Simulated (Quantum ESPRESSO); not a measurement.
# ZnNi: parallel and opposed starts

A self-consistent run ends on one state, which hangs on the start. Several orders of ZnNi are started in Quantum ESPRESSO and their energies compared.

Method: PBE; plane waves with GBRV 1.5 PBE potentials, no spin-orbit coupling, in Quantum ESPRESSO 7.5.

The database entry behind the starting cell is an old determination (1936), so it need not match the best structure at ambient conditions.

### Step 1. Starting point

Symmetry: P4/mmm, No. 123, tetragonal system. The conventional cell has a = 2.754 Å, b = 2.754 Å, c = 3.214 Å, α = 90.00°, β = 90.00°, γ = 90.00°. Nearest to Zn lie 8 Ni at 2.52 Å and 4 Zn at 2.75 Å. Ni has 8 Zn at 2.52 Å and 4 Ni at 2.75 Å nearest. Farther neighbours are not listed.

The cell comes from the Crystallography Open Database.

### Step 2. Start 1: ferro +

The signs are those of the starting moments on the seeded atoms, the atoms that are given a moment.

Input file pw.in:

```
&CONTROL
  calculation = 'scf'
  prefix = 'pwscf'
  outdir = './tmp'
  pseudo_dir = './pseudo'
  disk_io = 'nowf'
/
&SYSTEM
  ibrav = 0
  nat = 2
  ntyp = 2
  ecutwfc = 40
  ecutrho = 280
  nbnd = 27
  occupations = 'smearing'
  smearing = 'fd'
  degauss = 0.00999582
  nspin = 2
  starting_magnetization(1) = 0
  starting_magnetization(2) = 0.0556
/
&ELECTRONS
  conv_thr = 4d-09
  electron_maxstep = 150
  mixing_beta = 0.3
/
ATOMIC_SPECIES
Zn     65.3800 zn_pbe_v1.uspp.F.UPF
Ni     58.6934 ni_pbe_v1.4.uspp.F.UPF
CELL_PARAMETERS bohr
   5.2046476227    0.0000000000    0.0000000000
   0.0000000000    5.2046476227    0.0000000000
   0.0000000000    0.0000000000    6.0735797645
ATOMIC_POSITIONS crystal
Zn      0.5000000000    0.5000000000    0.5000000000
Ni      0.0000000000    0.0000000000    0.0000000000
K_POINTS automatic
10 10 10 0 0 0
```

Started as:

```
$ OMP_NUM_THREADS=1 mpirun -n 2 pw.x -nk 2 -in pw.in > pw.out
```

The program printed:

```text
Program PWSCF v.7.5 starts

     Message from routine setup:
     using ibrav=0 with symmetry is DISCOURAGED, use correct ibrav instead

     K-points division:     npool     =       2
     Subspace diagonalization in iterative solution of the eigenvalue problem:

     G-vector sticks info
     --------------------
     sticks:   dense  smooth     PW     G-vecs:    dense   smooth      PW
     Sum         593     349    113                13049     5661    1095

     Using Slab Decomposition

     bravais-lattice index     =            0
     lattice parameter (alat)  =       5.2046  a.u.
     unit-cell volume          =     164.5233 (a.u.)^3
     number of atoms/cell      =            2
     number of atomic types    =            2
     number of electrons       =        38.00
     number of Kohn-Sham states=           27
     kinetic-energy cutoff     =      40.0000  Ry
     charge density cutoff     =     280.0000  Ry
     scf convergence threshold =      4.0E-09
     mixing beta               =       0.3000
     number of iterations used =            8  plain     mixing
     Exchange-correlation=  SLA  PW   PBX  PBC
                           (   1   4   3   4   0   0   0)

     celldm(1)=   5.204648  celldm(2)=   0.000000  celldm(3)=   0.000000
     celldm(4)=   0.000000  celldm(5)=   0.000000  celldm(6)=   0.000000

     crystal axes: (cart. coord. in units of alat)
               a(1) = (   1.000000   0.000000   0.000000 )
               a(2) = (   0.000000   1.000000   0.000000 )
               a(3) = (   0.000000   0.000000   1.166953 )

     reciprocal axes: (cart. coord. in units 2 pi/alat)
               b(1) = (  1.000000  0.000000  0.000000 )
               b(2) = (  0.000000  1.000000  0.000000 )
               b(3) = (  0.000000  0.000000  0.856932 )

     PseudoPot. # 1 for Zn read from file:
     zn_pbe_v1.uspp.F.UPF
     Pseudo is Ultrasoft, Zval = 20.0
     Generated by new atomic code, or converted to UPF format
     Using radial grid of  943 points,  6 beta functions with:
                l(1) =   0
                l(2) =   0
                l(3) =   1
                l(4) =   1
                l(5) =   2
                l(6) =   2
     Q(r) pseudized with  8 coefficients,  rinner =    1.100   1.100   1.100
                                                       1.100   1.100

     PseudoPot. # 2 for Ni read from file:
     ni_pbe_v1.4.uspp.F.UPF
     Pseudo is Ultrasoft + core correction, Zval = 18.0
     Generated by new atomic code, or converted to UPF format
     Using radial grid of  865 points,  6 beta functions with:
                l(1) =   0
                l(2) =   0
                l(3) =   1
                l(4) =   1
                l(5) =   2
                l(6) =   2
     Q(r) pseudized with 10 coefficients,  rinner =    0.980   0.980   0.980
                                                       0.980   0.980

     atomic species   valence    mass     pseudopotential
     Zn               20.00    65.38000     Zn( 1.00)
     Ni               18.00    58.69340     Ni( 1.00)

     Starting magnetic structure
     atomic species   magnetization
     Zn              0.000
     Ni              0.056

     16 Sym. Ops., with inversion, found

   Cartesian axes

     site n.     atom                  positions (alat units)
         1        Zn     tau(   1) = (   0.5000000   0.5000000   0.5834766  )
         2        Ni     tau(   2) = (   0.0000000   0.0000000   0.0000000  )

     number of k points=   126  Fermi-Dirac smearing, width (Ry)=  0.0100

     Number of k-points >= 100: set verbosity='high' to print them.

     Dense  grid:    13049 G-vectors     FFT dimensions: (  27,  27,  36)

     Smooth grid:     5661 G-vectors     FFT dimensions: (  24,  24,  25)

     Check: negative core charge=   -0.000011
     Generating pointlists ...
     new r_m :   0.3782 (alat units)  1.9682 (a.u.) for type    1
     new r_m :   0.3782 (alat units)  1.9682 (a.u.) for type    2

     Initial potential from superposition of free atoms

     starting charge      35.9999, renormalised to      38.0000
     Starting wfcs are   26 randomized atomic wfcs +    1 random wfcs

     Self-consistent Calculation

     iteration #  1     ecut=    40.00 Ry     beta= 0.30
     Davidson diagonalization with overlap
     ethr =  1.00E-02,  avg # of iterations =  4.7

     total energy              =    -793.78810664 Ry
     estimated scf accuracy    <      34.55498345 Ry

     total magnetization       =     0.35 Bohr mag/cell
     absolute magnetization    =     0.41 Bohr mag/cell

     iteration #  2     ecut=    40.00 Ry     beta= 0.30
     Davidson diagonalization with overlap
     ethr =  1.00E-02,  avg # of iterations =  3.0

     total energy              =    -803.32980206 Ry
     estimated scf accuracy    <      10.99377186 Ry

     total magnetization       =     0.65 Bohr mag/cell
     absolute magnetization    =     0.79 Bohr mag/cell

     iteration #  3     ecut=    40.00 Ry     beta= 0.30
     Davidson diagonalization with overlap
     ethr =  1.00E-02,  avg # of iterations =  2.0

     total energy              =    -804.62062611 Ry
     estimated scf accuracy    <       3.40846779 Ry

     total magnetization       =     0.03 Bohr mag/cell
     absolute magnetization    =     0.12 Bohr mag/cell

     [... further iterations left out ...]

     iteration # 11     ecut=    40.00 Ry     beta= 0.30
     Davidson diagonalization with overlap
     ethr =  9.18E-08,  avg # of iterations =  2.1

     total energy              =    -804.86823623 Ry
     estimated scf accuracy    <       0.00000931 Ry

     total magnetization       =    -0.00 Bohr mag/cell
     absolute magnetization    =     0.00 Bohr mag/cell

     iteration # 12     ecut=    40.00 Ry     beta= 0.30
     Davidson diagonalization with overlap
     ethr =  2.45E-08,  avg # of iterations =  2.0

     total energy              =    -804.86823855 Ry
     estimated scf accuracy    <       0.00000238 Ry

     total magnetization       =     0.00 Bohr mag/cell
     absolute magnetization    =     0.00 Bohr mag/cell

     iteration # 13     ecut=    40.00 Ry     beta= 0.30
     Davidson diagonalization with overlap
     ethr =  6.27E-09,  avg # of iterations =  2.0

     total energy              =    -804.86823893 Ry
     estimated scf accuracy    <       0.00000009 Ry

     total magnetization       =     0.00 Bohr mag/cell
     absolute magnetization    =     0.00 Bohr mag/cell

     iteration # 14     ecut=    40.00 Ry     beta= 0.30
     Davidson diagonalization with overlap
     ethr =  2.43E-10,  avg # of iterations =  2.0

     Magnetic moment per site  (integrated on atomic sphere of radius R)
     atom   1 (R=0.378)  charge= 18.5552  magn=  0.0000
     atom   2 (R=0.378)  charge= 16.7575  magn= -0.0000

     End of self-consistent calculation

     Number of k-points >= 100: set verbosity='high' to print the bands.

     the Fermi energy is    16.2388 ev

!    total energy              =    -804.86823899 Ry
     estimated scf accuracy    <          1.1E-09 Ry
     smearing contrib. (-TS)   =      -0.00362679 Ry
     internal energy E=F+TS    =    -804.86461220 Ry

     The total energy is F=E-TS. E is the sum of the following terms:
     one-electron contribution =    -534.78864530 Ry
     hartree contribution      =     287.92913871 Ry
     xc contribution           =     -77.83345978 Ry
     ewald contribution        =    -480.17164583 Ry

     total magnetization       =    -0.00 Bohr mag/cell
     absolute magnetization    =     0.00 Bohr mag/cell

     convergence has been achieved in  14 iterations

=------------------------------------------------------------------------------=
   JOB DONE.
=------------------------------------------------------------------------------=
```

The job ended after 41 s (2 MPI ranks of Arm Neoverse V2, shared host; peak memory 0.22 GiB; 82 s of CPU time).

The spin moment in the atom's sphere vanishes on all atoms.

Numbers from this step:

- smearing term TS: 0.04934 eV
- magnetization: 0 μB
- absolute magnetization: 0 μB
- final state: non-magnetic

Valence density in the ac plane at fractional y = 0.000, with atoms of Ni within 0.2 Å of it. It is the smooth field of the valence electrons, not physical close to the nuclei.

Ten steps, logarithmic in the rise over the least value, from '0' (0 e/Å³) to '9' (39 e/Å³), each cell a mean:
```
99741000012589
87531000012468
55321000001245
32210000000123
11000000000011
00000000000000
00000000000000
00000000000000
00000000000000
00000000000000
00000000000000
00000000000000
11000000000011
32210000000123
55321000001245
87531000012468
99741000012589
99742000013689
```
Columns run along a (2.8 Å), rows up along c (3.2 Å). Atoms in or near the plane, at fractional coordinates: Ni at (0.00, 0.00).

### Step 3. Run 2, typed as antiferro q=(1/2,1/2,1/2) +−

This order needs a doubled cell of 4 atoms. The wavevector q is in fractions of the reciprocal vectors of the crystal's primitive cell, as the cells of these inputs are built from it; moments change sign between cells as cos(2π q·R).

Input file pw.in:

```
&CONTROL
  calculation = 'scf'
  prefix = 'pwscf'
  outdir = './tmp'
  pseudo_dir = './pseudo'
  disk_io = 'nowf'
/
&SYSTEM
  ibrav = 0
  nat = 4
  ntyp = 3
  ecutwfc = 40
  ecutrho = 280
  nbnd = 48
  occupations = 'smearing'
  smearing = 'fd'
  degauss = 0.00999582
  nspin = 2
  starting_magnetization(1) = 0
  starting_magnetization(2) = 0.0556
  starting_magnetization(3) = -0.0556
/
&ELECTRONS
  conv_thr = 8d-09
  electron_maxstep = 150
  mixing_beta = 0.3
/
ATOMIC_SPECIES
Zn     65.3800 zn_pbe_v1.uspp.F.UPF
Ni1    58.6934 ni_pbe_v1.4.uspp.F.UPF
Ni2    58.6934 ni_pbe_v1.4.uspp.F.UPF
CELL_PARAMETERS bohr
  10.4092952453    0.0000000000    0.0000000000
   5.2046476227    5.2046476227    0.0000000000
   5.2046476227    0.0000000000    6.0735797645
ATOMIC_POSITIONS crystal
Zn      0.7500000000    0.5000000000    0.5000000000
Zn      0.2500000000    0.5000000000    0.5000000000
Ni1     0.0000000000    0.0000000000    0.0000000000
Ni2     0.5000000000    0.0000000000    0.0000000000
K_POINTS automatic
5 10 10 0 0 0
```

The program printed:

```text
[banner, memory and clock lines left out]
Program PWSCF v.7.5 starts

     Message from routine setup:
     using ibrav=0 with symmetry is DISCOURAGED, use correct ibrav instead

     bravais-lattice index     =            0
     lattice parameter (alat)  =      10.4093  a.u.
     unit-cell volume          =     329.0466 (a.u.)^3
     number of atoms/cell      =            4
     number of atomic types    =            3
     number of electrons       =        76.00
     number of Kohn-Sham states=           48
     kinetic-energy cutoff     =      40.0000  Ry
     charge density cutoff     =     280.0000  Ry
     scf convergence threshold =      8.0E-09
     mixing beta               =       0.3000
     number of iterations used =            8  plain     mixing
     Exchange-correlation=  SLA  PW   PBX  PBC
                           (   1   4   3   4   0   0   0)

     celldm(1)=  10.409295  celldm(2)=   0.000000  celldm(3)=   0.000000
     celldm(4)=   0.000000  celldm(5)=   0.000000  celldm(6)=   0.000000

     crystal axes: (cart. coord. in units of alat)
               a(1) = (   1.000000   0.000000   0.000000 )
               a(2) = (   0.500000   0.500000   0.000000 )
               a(3) = (   0.500000   0.000000   0.583477 )

     reciprocal axes: (cart. coord. in units 2 pi/alat)
               b(1) = (  1.000000 -1.000000 -0.856932 )
               b(2) = (  0.000000  2.000000  0.000000 )
               b(3) = (  0.000000  0.000000  1.713865 )

     PseudoPot. # 1 for Zn read from file:
     zn_pbe_v1.uspp.F.UPF
     Pseudo is Ultrasoft, Zval = 20.0

     PseudoPot. # 2 for Ni read from file:
     ni_pbe_v1.4.uspp.F.UPF
     Pseudo is Ultrasoft + core correction, Zval = 18.0

     PseudoPot. # 3 for Ni read from file:
     ni_pbe_v1.4.uspp.F.UPF
     Pseudo is Ultrasoft + core correction, Zval = 18.0

     atomic species   valence    mass     pseudopotential
     Zn               20.00    65.38000     Zn( 1.00)
     Ni1              18.00    58.69340     Ni( 1.00)
     Ni2              18.00    58.69340     Ni( 1.00)

     Starting magnetic structure
     atomic species   magnetization
     Zn              0.000
     Ni1             0.056
     Ni2            -0.056

     16 Sym. Ops., with inversion, found

   Cartesian axes

     site n.     atom                  positions (alat units)
         1        Zn     tau(   1) = (   1.2500000   0.2500000   0.2917383  )
         2        Zn     tau(   2) = (   0.7500000   0.2500000   0.2917383  )
         3        Ni1    tau(   3) = (   0.0000000   0.0000000   0.0000000  )
         4        Ni2    tau(   4) = (   0.5000000   0.0000000   0.0000000  )

     number of k points=    63  Fermi-Dirac smearing, width (Ry)=  0.0100
                       cart. coord. in units 2pi/alat
        k(    1) = (   0.0000000   0.0000000   0.0000000), wk =   0.0020000
        k(    2) = (   0.0000000   0.0000000   0.1713865), wk =   0.0040000
        k(    3) = (   0.0000000   0.0000000   0.3427730), wk =   0.0040000
        k(    4) = (   0.0000000   0.0000000   0.5141595), wk =   0.0040000
        k(    5) = (   0.0000000   0.0000000   0.6855460), wk =   0.0040000
        [... 58 further k-points ...]

     Dense  grid:    26105 G-vectors     FFT dimensions: (  60,  40,  45)

     Smooth grid:    11269 G-vectors     FFT dimensions: (  45,  30,  36)

     Check: negative core charge=   -0.000012
     Generating pointlists ...
     new r_m :   0.1891 (alat units)  1.9682 (a.u.) for type    1
     new r_m :   0.1891 (alat units)  1.9682 (a.u.) for type    2
     new r_m :   0.1891 (alat units)  1.9682 (a.u.) for type    3

     Initial potential from superposition of free atoms

     starting charge      71.9997, renormalised to      76.0000
     Starting wfcs are   52 randomized atomic wfcs

     Self-consistent Calculation

     iteration #  1     ecut=    40.00 Ry     beta= 0.30
     Davidson diagonalization with overlap
     ethr =  1.00E-02,  avg # of iterations =  3.5

     total energy              =   -1588.01479593 Ry
     estimated scf accuracy    <      68.12915650 Ry

     total magnetization       =     0.00 Bohr mag/cell
     absolute magnetization    =     0.56 Bohr mag/cell

     iteration #  2     ecut=    40.00 Ry     beta= 0.30
     Davidson diagonalization with overlap
     ethr =  1.00E-02,  avg # of iterations =  3.0

     total energy              =   -1606.49233660 Ry
     estimated scf accuracy    <      22.59810117 Ry

     total magnetization       =    -0.00 Bohr mag/cell
     absolute magnetization    =     1.29 Bohr mag/cell

     [... further iterations left out ...]

     iteration # 15     ecut=    40.00 Ry     beta= 0.30
     Davidson diagonalization with overlap
     ethr =  3.72E-11,  avg # of iterations =  2.0

     total energy              =   -1609.73647802 Ry
     estimated scf accuracy    <       0.00000002 Ry

     total magnetization       =    -0.00 Bohr mag/cell
     absolute magnetization    =     0.00 Bohr mag/cell

     iteration # 16     ecut=    40.00 Ry     beta= 0.30
     Davidson diagonalization with overlap
     ethr =  3.26E-11,  avg # of iterations =  2.0

     Magnetic moment per site  (integrated on atomic sphere of radius R)
     atom   1 (R=0.189)  charge= 18.5555  magn=  0.0000
     atom   2 (R=0.189)  charge= 18.5555  magn=  0.0000
     atom   3 (R=0.189)  charge= 16.7576  magn= -0.0000
     atom   4 (R=0.189)  charge= 16.7576  magn= -0.0000

     End of self-consistent calculation

     Number of k-points >= 100: set verbosity='high' to print the bands.

     the Fermi energy is    16.2388 ev

!    total energy              =   -1609.73647803 Ry
     estimated scf accuracy    <          1.9E-10 Ry
     smearing contrib. (-TS)   =      -0.00725345 Ry
     internal energy E=F+TS    =   -1609.72922458 Ry

     The total energy is F=E-TS. E is the sum of the following terms:
     one-electron contribution =   -1069.57760438 Ry
     hartree contribution      =     575.85862976 Ry
     xc contribution           =    -155.66695830 Ry
     ewald contribution        =    -960.34329166 Ry

     total magnetization       =    -0.00 Bohr mag/cell
     absolute magnetization    =     0.00 Bohr mag/cell

     convergence has been achieved in  16 iterations
```

Wall time 2.4 min (2 MPI ranks); peak memory 0.36 GiB.

The spin moment in the atom's sphere vanishes on all atoms.

This step gave:

```yaml
smearing_term_ts: 0.09869 eV
magnetization: 0 μB
absolute_magnetization: 0 μB
final_state: non-magnetic
```

Valence density in the ac plane at fractional y = 0.000, with atoms of Ni within 0.2 Å of it. It is the smooth field of the valence electrons, not physical close to the nuclei.

Values in e/Å³, 11 rows by 15 columns, each cell a mean:
```
34 21  2  0  0  0  4 26 33  8  1  0  0  1 13
 7 10  3  1  0  0  0  3 10  6  1  0  0  0  1
 1  1  1  0  0  0  0  0  1  1  1  0  0  0  0
 0  0  0  0  0  0  0  0  0  0  0  0  0  0  0
 0  0  0  0  0  0  0  0  0  0  0  0  0  0  0
 0  0  0  0  0  0  0  0  0  0  0  0  0  0  0
 0  0  0  0  0  0  0  0  0  0  0  0  0  0  0
 0  0  0  0  0  0  0  0  0  0  0  0  0  0  0
 1  0  0  0  1  1  2  1  0  0  0  0  1  2  2
 6  1  0  0  1  3 14 12  2  0  0  0  1  8 16
32  7  1  0  0  2 19 38 19  2  0  0  1  6 34
```
Columns run along a (5.5 Å), rows up along c (4.2 Å). Atoms in or near the plane, at fractional coordinates: Ni at (0.00, 0.00), Ni at (0.50, 0.00).

(Continued in part 2 of 2.)

[Logs and program files are shortened in this print: banners, set-up blocks, solver, clock and traceback lines can be left out without a mark of their own.]

[Logs are printed without paths, hosts, clocks, repeated set-up lines and the standing remarks that a program may print on its own settings, such as how far it seeks lower states.]

[Hosts, paths, dates, database ids (printed as entryN), source tags and the programs' standing remarks are cut or masked in the printed files.]

[Where a cell is said to come from a database of computed structures, the database is the Materials Project.]
